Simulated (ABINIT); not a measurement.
# A GW run on RbCl (Fm-3m) in ABINIT, with inputs changed

What do changed inputs do to GW on RbCl (Fm-3m)?

Method: PBE and many-body steps on it, plane waves, in ABINIT 10.8.3.

### Step 1. Set-up

Symmetry: Fm-3m, No. 225, cubic system. The conventional cell has a = 6.579 Å, b = 6.579 Å, c = 6.579 Å, α = 90.00°, β = 90.00°, γ = 90.00°. Nearest to Rb lie 6 Cl at 3.29 Å. Cl has 6 Rb at 3.29 Å nearest. Farther neighbours and most contacts between anions are not listed.

Coordinates:

```cif
data_structure
_symmetry_space_group_name_H-M 'Fm-3m'
_symmetry_Int_Tables_number 225
_cell_length_a 6.5790
_cell_length_b 6.5790
_cell_length_c 6.5790
_cell_angle_alpha 90.000
_cell_angle_beta 90.000
_cell_angle_gamma 90.000
_cell_volume 284.76
loop_
_atom_site_label
_atom_site_type_symbol
_atom_site_symmetry_multiplicity
_atom_site_Wyckoff_symbol
_atom_site_fract_x
_atom_site_fract_y
_atom_site_fract_z
_atom_site_occupancy
Rb1 Rb 4 a 0.00000 0.00000 0.00000 1
Cl1 Cl 4 b 0.50000 0.00000 0.00000 1
```

The cell and positions come from the Crystallography Open Database and are kept as given unless a step says otherwise.

### Step 2. Screening, 4×4×4 mesh, 275 bands, screening to 217.7 eV

This step: ABINIT 10.8.3; RPA screening on PBE, plane waves, norm-conserving pseudopotentials.

The RPA dielectric matrix is built and inverted for each q.

The input, run.abi:

```
acell 3*1.0 Angstrom
rprim 
  -0.000000000000 3.289500000000 3.289500000000
  3.289500000000 -0.000000000000 3.289500000000
  3.289500000000 3.289500000000 -0.000000000000
ntypat 2
znucl 37 17
natom 2
typat 1 2
xred 
  0.000000000000 0.000000000000 0.000000000000
  0.500000000000 0.500000000000 0.500000000000
pp_dirpath "pseudos"
pseudos "Rb.upf, Cl.upf"
ecut 25
ngkpt 4 4 4
nshiftk 1
shiftk 0 0 0
kptopt 1
chksymbreak 0
istwfk *1
occopt 1
irdwfk 1
optdriver 3
nband 275
ecuteps 8
inclvkb 2
awtr 1
symchi 1
indata_prefix "in"
outdata_prefix "out"
tmpdata_prefix "tmp"
```

Run with:

```sh
OMP_NUM_THREADS=1 mpirun -n 4 abinit run.abi > log
```

The program printed:

```text
.Version 10.8.3 of ABINIT. v10.8.2 released Aug 2026.

 Symmetries : space group Fm -3 m (#225); Bravais cF (face-center cubic)
[... echo of the input left out ...]
== DATASET  1 ==================================================================
-   mpi_nproc: 4, omp_nthreads: 1 (-1 if OMP is not activated)

--- !DatasetInfo
iteration_state: {dtset: 1, }
dimensions: {natom: 2, nkpt: 8, mband: 275, nsppol: 1, nspinor: 1, nspden: 1, mpw: 2884, }
cutoff_energies: {ecut:  25.0, pawecutdg:  -1.0, }
electrons: {nelect:   1.60000000E+01, charge:   0.00000000E+00, occopt:   1.00000000E+00, tsmear:   1.00000000E-02, }

 SCREENING: Calculation of the susceptibility and dielectric matrices

 Based on a program developped by R.W. Godby, V. Olevano, G. Onida, and L. Reining.
 Incorporated in ABINIT by V. Olevano, G.-M. Rignanese, and M. Torrent.
.Using double precision arithmetic ; gwpc =  8

[... cell and pseudopotentials left out ...]
--------------------------------------------------------------------------------

 ==== K-mesh for the wavefunctions ====
 Number of points in the irreducible wedge :     8
[... list of points left out ...]
 Together with 48 symmetry operations and time-reversal symmetry
 yields    64 points in the full Brillouin Zone.

 ==== Q-mesh for the screening function ====
 Number of points in the irreducible wedge :     8
[... list of points left out ...]
 Together with 48 symmetry operations and time-reversal symmetry
 yields    64 points in the full Brillouin Zone.

 setmesh: FFT mesh size selected  =    32x   32x   32
          total number of points  =        32768

 vcoul_init : cutoff-mode = AUXILIARY_FUNCTION
 q-points for optical limit:   1
     1)      0.000010    0.000020    0.000030

- screening: taking advantage of time-reversal symmetry
- Maximum band index for partially occupied states nbvw = 8
- Remaining bands to be divided among processors   nbcw = 267
- Number of bands treated by each node ~66

 Number of electrons calculated from density =   16.0000; Expected =   16.0000
 average of density, n =  0.033305
 r_s =    1.9281
 omega_plasma =   17.6038 [eV]

 calculating chi0 at frequencies [eV] :
  1    0.000000E+00    0.000000E+00
  2    0.000000E+00    1.760384E+01

--------------------------------------------------------------------------------
  q-point number  1        q = ( 0.000000, 0.000000, 0.000000) [r.l.u.]
--------------------------------------------------------------------------------
[... chi0 elements left out ...]
 For q-point:  0.000010 0.000020 0.000030
  dielectric constant =   2.1892
  dielectric constant without local fields =   2.6008

  Average fulfillment of the sum rule on Im[epsilon] for q-point    1 :     90.24  [%]
[... wings left out ...]
  q-point number  2        q = ( 0.250000, 0.000000, 0.000000) [r.l.u.]
--------------------------------------------------------------------------------
[... chi0 elements left out ...]
  Average fulfillment of the sum rule on Im[epsilon] for q-point    2 :     92.90  [%]

 [... 6 further q-points ...]
```

Wall time 84 s (4 MPI ranks of Arm Neoverse V2, shared host); peak memory 1.7 GiB; 5.6 min of CPU time.

Numbers from this step:

* ε∞ with local fields, on this mesh, along the program's q direction: 2.189
* the same without local fields: 2.601
* plasma frequency: 17.60 eV
* plane waves in the screening matrix: 531

Local fields lower ε∞ by 16 %.

### Step 3. Base

The self-energy is evaluated for the states that the input lists, and the levels follow from it, in one-shot runs by the linearised quasiparticle equation.

This step: G0W0 on PBE, plane waves, norm-conserving pseudopotentials.

run.abi: that of step 2 with these lines changed.

```diff
@@ -23,8 +23,15 @@
 irdwfk 1
-optdriver 3
+optdriver 4
 nband 275
+gwcalctyp 0
+ecutsigx 25
+symsigma 1
+nkptgw 1
+kptgw 
+  0.0000000000 0.0000000000 0.0000000000
+bdgw 
+  6 12
 ecuteps 8
-inclvkb 2
-awtr 1
-symchi 1
+irdscr 1
+ppmodel 1
 indata_prefix "in"
```

The program printed:

```text
.Version 10.8.3 of ABINIT. v10.8.2 released Aug 2026.

 Symmetries : space group Fm -3 m (#225); Bravais cF (face-center cubic)
[... echo of the input left out ...]
== DATASET  1 ==================================================================
-   mpi_nproc: 4, omp_nthreads: 1 (-1 if OMP is not activated)

--- !DatasetInfo
iteration_state: {dtset: 1, }
dimensions: {natom: 2, nkpt: 8, mband: 275, nsppol: 1, nspinor: 1, nspden: 1, mpw: 2884, }
cutoff_energies: {ecut:  25.0, pawecutdg:  -1.0, }
electrons: {nelect:   1.60000000E+01, charge:   0.00000000E+00, occopt:   1.00000000E+00, tsmear:   1.00000000E-02, }

 SIGMA: Calculation of the GW corrections

 Based on a program developped by R.W. Godby, V. Olevano, G. Onida, and L. Reining.
 Incorporated in ABINIT by V. Olevano, G.-M. Rignanese, and M. Torrent.
.Using double precision arithmetic ; gwpc =  8

[... cell and pseudopotentials left out ...]
--------------------------------------------------------------------------------

 ==== K-mesh for the wavefunctions ====
 Number of points in the irreducible wedge :     8
[... list of points left out ...]
 Together with 48 symmetry operations and time-reversal symmetry
 yields    64 points in the full Brillouin Zone.

 ==== Q-mesh for screening function ====
 Number of points in the irreducible wedge :     8
[... list of points left out ...]
 Together with 48 symmetry operations and time-reversal symmetry
 yields    64 points in the full Brillouin Zone.

 vcoul_init : cutoff-mode = AUXILIARY_FUNCTION
 q-points for optical limit:   1
     1)      0.000010    0.000020    0.000030
 setmesh: FFT mesh size selected  =    40x   40x   40
          total number of points  =        64000

 Number of electrons calculated from density =   16.0000; Expected =   16.0000
 average of density, n =  0.033305
 r_s =    1.9281
 omega_plasma =   17.6038 [eV]

 === KS Band Gaps ===
  >>>> For spin  1
   Minimum direct gap =   5.0027 [eV], located at k-point      :   0.0000  0.0000  0.0000
   Fundamental gap    =   5.0027 [eV], Top of valence bands at :   0.0000  0.0000  0.0000
                                       Bottom of conduction at :   0.0000  0.0000  0.0000
 SIGMA fundamental parameters:
 PLASMON POLE MODEL  1
 number of plane-waves for SigmaX                 2837
 number of plane-waves for SigmaC and W            531
 number of plane-waves for wavefunctions          2837
 number of bands                                   275
 number of independent spin polarizations            1
 number of spinorial components                      1
 number of k-points in IBZ                           8
 number of q-points in IBZ                           8
 number of symmetry operations                      48
 number of k-points in BZ                           64
 number of q-points in BZ                           64
 number of frequencies for dSigma/dE                 9
 frequency step for dSigma/dE [eV]                0.25
 number of omega for Sigma on real axis              0
 max omega for Sigma on real axis  [eV]           0.00
 zcut for avoiding poles [eV]                     0.10

 EPSILON^-1 parameters (SCR file):
 dimension of the eps^-1 matrix on file            531
 dimension of the eps^-1 matrix used               531
 number of plane-waves for wavefunctions          2837
 number of bands                                   275
 number of q-points in IBZ                           8
 number of frequencies                               2
 number of real frequencies                          1
 number of imag frequencies                          1

 matrix elements of self-energy operator (all in [eV])

 Perturbative Calculation

--- !SelfEnergy_ee
iteration_state: {dtset: 1, }
kpoint     : [   0.000,    0.000,    0.000, ]
spin       : 1
KS_gap     :    5.003
QP_gap     :    7.857
Delta_QP_KS:    2.855
data: !SigmaeeData |
     Band     E0 <VxcDFT>   SigX SigC(E0)      Z dSigC/dE  Sig(E)    E-E0       E
        6  -1.409 -14.024 -18.548   1.752   0.805  -0.242 -16.256  -2.231  -3.640
        7  -1.409 -14.024 -18.548   1.752   0.805  -0.242 -16.256  -2.231  -3.640
        8  -1.409 -14.024 -18.548   1.752   0.805  -0.242 -16.256  -2.231  -3.640
        9   3.594  -6.590  -3.001  -2.877   0.875  -0.143  -5.967   0.623   4.217
       10   6.578  -7.734  -3.429  -2.921   0.871  -0.148  -6.528   1.206   7.784
       11   6.578  -7.734  -3.429  -2.921   0.871  -0.148  -6.528   1.206   7.784
       12   6.578  -7.734  -3.429  -2.921   0.871  -0.148  -6.528   1.206   7.784

== END DATASET(S) ==============================================================
================================================================================

 -outvars: echo values of variables after computation  --------
           etotal      0.0000000000E+00
            nband         275
             nkpt           8
          spgroup         225
 [... the other variables as echoed above ...]

 Calculation completed.
```

The job ended after 43 s (4 MPI ranks; peak memory 2.1 GiB; 2.8 min of CPU time).

This step gave:

| Quantity | Value |
| --- | --- |
| G0W0 gap on the points computed | 7.857 eV |
| starting gap on the mesh | 5.003 eV |
| k of the valence top | 0, 0, 0 |
| k of the conduction bottom | 0, 0, 0 |
| Z at the valence top | 0.805 |
| Z at the conduction bottom | 0.875 |
| least direct G0W0 gap on the computed points | 7.857 eV |

The gap on the mesh goes from 5.00 eV to 7.86 eV, a correction of +2.85 eV.

### Step 4. Scissors in G

run.abi: that of step 3 with these lines changed.

```diff
@@ -36,2 +36,3 @@
 ppmodel 1
+mbpt_sciss 0.5 eV
 indata_prefix "in"
```

The program printed:

```text
.Version 10.8.3 of ABINIT. v10.8.2 released Aug 2026.

 Symmetries : space group Fm -3 m (#225); Bravais cF (face-center cubic)
[... echo of the input left out ...]
== DATASET  1 ==================================================================
-   mpi_nproc: 4, omp_nthreads: 1 (-1 if OMP is not activated)

--- !DatasetInfo
iteration_state: {dtset: 1, }
dimensions: {natom: 2, nkpt: 8, mband: 275, nsppol: 1, nspinor: 1, nspden: 1, mpw: 2884, }
cutoff_energies: {ecut:  25.0, pawecutdg:  -1.0, }
electrons: {nelect:   1.60000000E+01, charge:   0.00000000E+00, occopt:   1.00000000E+00, tsmear:   1.00000000E-02, }

 SIGMA: Calculation of the GW corrections

 Based on a program developped by R.W. Godby, V. Olevano, G. Onida, and L. Reining.
 Incorporated in ABINIT by V. Olevano, G.-M. Rignanese, and M. Torrent.
.Using double precision arithmetic ; gwpc =  8

[... cell and pseudopotentials left out ...]
--------------------------------------------------------------------------------

 ==== K-mesh for the wavefunctions ====
 Number of points in the irreducible wedge :     8
[... list of points left out ...]
 Together with 48 symmetry operations and time-reversal symmetry
 yields    64 points in the full Brillouin Zone.

 ==== Q-mesh for screening function ====
 Number of points in the irreducible wedge :     8
[... list of points left out ...]
 Together with 48 symmetry operations and time-reversal symmetry
 yields    64 points in the full Brillouin Zone.

 vcoul_init : cutoff-mode = AUXILIARY_FUNCTION
 q-points for optical limit:   1
     1)      0.000010    0.000020    0.000030
 setmesh: FFT mesh size selected  =    40x   40x   40
          total number of points  =        64000

 Number of electrons calculated from density =   16.0000; Expected =   16.0000
[...]
number of frequencies for dSigma/dE                 9
 frequency step for dSigma/dE [eV]                0.25
 number of omega for Sigma on real axis              0
 max omega for Sigma on real axis  [eV]           0.00
 zcut for avoiding poles [eV]                     0.10
 scissor energy [eV]                              0.50

 EPSILON^-1 parameters (SCR file):
 dimension of the eps^-1 matrix on file            531
 dimension of the eps^-1 matrix used               531
 number of plane-waves for wavefunctions          2837
 number of bands                                   275
 number of q-points in IBZ                           8
 number of frequencies                               2
 number of real frequencies                          1
 number of imag frequencies                          1

 matrix elements of self-energy operator (all in [eV])

 Perturbative Calculation

--- !SelfEnergy_ee
iteration_state: {dtset: 1, }
kpoint     : [   0.000,    0.000,    0.000, ]
spin       : 1
KS_gap     :    5.003
QP_gap     :    7.897
Delta_QP_KS:    2.894
data: !SigmaeeData |
     Band     E0 <VxcDFT>   SigX SigC(E0)      Z dSigC/dE  Sig(E)    E-E0       E
        6  -1.409 -14.024 -18.548   1.776   0.806  -0.241 -16.238  -2.214  -3.623
        7  -1.409 -14.024 -18.548   1.776   0.806  -0.241 -16.238  -2.214  -3.623
        8  -1.409 -14.024 -18.548   1.776   0.806  -0.241 -16.238  -2.214  -3.623
        9   3.594  -6.590  -3.001  -2.883   0.875  -0.143  -5.910   0.680   4.274
       10   6.578  -7.734  -3.429  -2.927   0.872  -0.147  -6.469   1.265   7.843
       11   6.578  -7.734  -3.429  -2.927   0.872  -0.147  -6.469   1.265   7.843
       12   6.578  -7.734  -3.429  -2.927   0.872  -0.147  -6.469   1.265   7.843

== END DATASET(S) ==============================================================
================================================================================

 -outvars: echo values of variables after computation  --------
           etotal      0.0000000000E+00
            nband         275
             nkpt           8
          spgroup         225
 [... the other variables as echoed above ...]

 Calculation completed.
```

Run time: 43 s. Hardware: 4 MPI ranks; peak memory 2.1 GiB; 2.9 min of CPU time.

This step gave:

```
G0W0 gap on the points computed              : 7.897 eV
starting gap on the mesh                     : 5.003 eV
k of the valence top                         : 0, 0, 0
k of the conduction bottom                   : 0, 0, 0
Z at the valence top                         : 0.806
Z at the conduction bottom                   : 0.875
least direct G0W0 gap on the computed points : 7.897 eV
```

### Step 5. Broadening of the poles

run.abi: that of step 4 with these lines changed.

```diff
@@ -36,3 +36,3 @@
 ppmodel 1
-mbpt_sciss 0.5 eV
+zcut 0.5 eV
 indata_prefix "in"
```

The program printed:

```text
.Version 10.8.3 of ABINIT. v10.8.2 released Aug 2026.

 Symmetries : space group Fm -3 m (#225); Bravais cF (face-center cubic)
[... echo of the input left out ...]
== DATASET  1 ==================================================================
-   mpi_nproc: 4, omp_nthreads: 1 (-1 if OMP is not activated)

--- !DatasetInfo
iteration_state: {dtset: 1, }
dimensions: {natom: 2, nkpt: 8, mband: 275, nsppol: 1, nspinor: 1, nspden: 1, mpw: 2884, }
cutoff_energies: {ecut:  25.0, pawecutdg:  -1.0, }
[...]
10   6.578  -7.734  -3.429  -2.921   0.871  -0.148  -6.528   1.206   7.784
       11   6.578  -7.734  -3.429  -2.921   0.871  -0.148  -6.528   1.206   7.784
       12   6.578  -7.734  -3.429  -2.921   0.871  -0.148  -6.528   1.206   7.784

== END DATASET(S) ==============================================================
================================================================================

 -outvars: echo values of variables after computation  --------
           etotal      0.0000000000E+00
            nband         275
             nkpt           8
          spgroup         225
 [... the other variables as echoed above ...]

 Calculation completed.
```

Run time: 43 s. Hardware: 4 MPI ranks; peak memory 2.1 GiB; 2.8 min of CPU time.

Numbers from this step:

| Property | Result |
| --- | --- |
| G0W0 gap on the points computed | 7.857 eV |
| starting gap on the mesh | 5.003 eV |
| k of the valence top | 0, 0, 0 |
| k of the conduction bottom | 0, 0, 0 |
| least direct G0W0 gap on the computed points | 7.857 eV |

Against G0W0 in ABINIT (4×4×4 mesh, 275 bands, screening to 217.7 eV, Godby-Needs plasmon pole), the gap moves by +0.000 eV.

(Part 1 of 3 ends here.)

[Paths, hosts, dates, memory and timing lines, banners, echoed tables and standing remarks are left out of the program output.]

[Logs are printed without paths, hosts, clocks, repeated set-up lines and the standing remarks that a program may print on its own settings, such as how far it seeks lower states.]

[Runs of the session that timed out or met a known fault of the program may be left out.]

[Hosts, paths, dates, database ids (printed as entryN), source tags and the programs' standing remarks are cut or masked in the printed files.]

[G0W0 gaps are taken among the corrected bands and points alone; a level outside them can change the order at an edge.]

[Where the unnamed code stands beside ABINIT at settings called matched, ABINIT's density can come from a denser mesh and the files from another edition; pairs whose starting gaps differed by over 0.03 eV were left out, so agreement reads better than it is.]
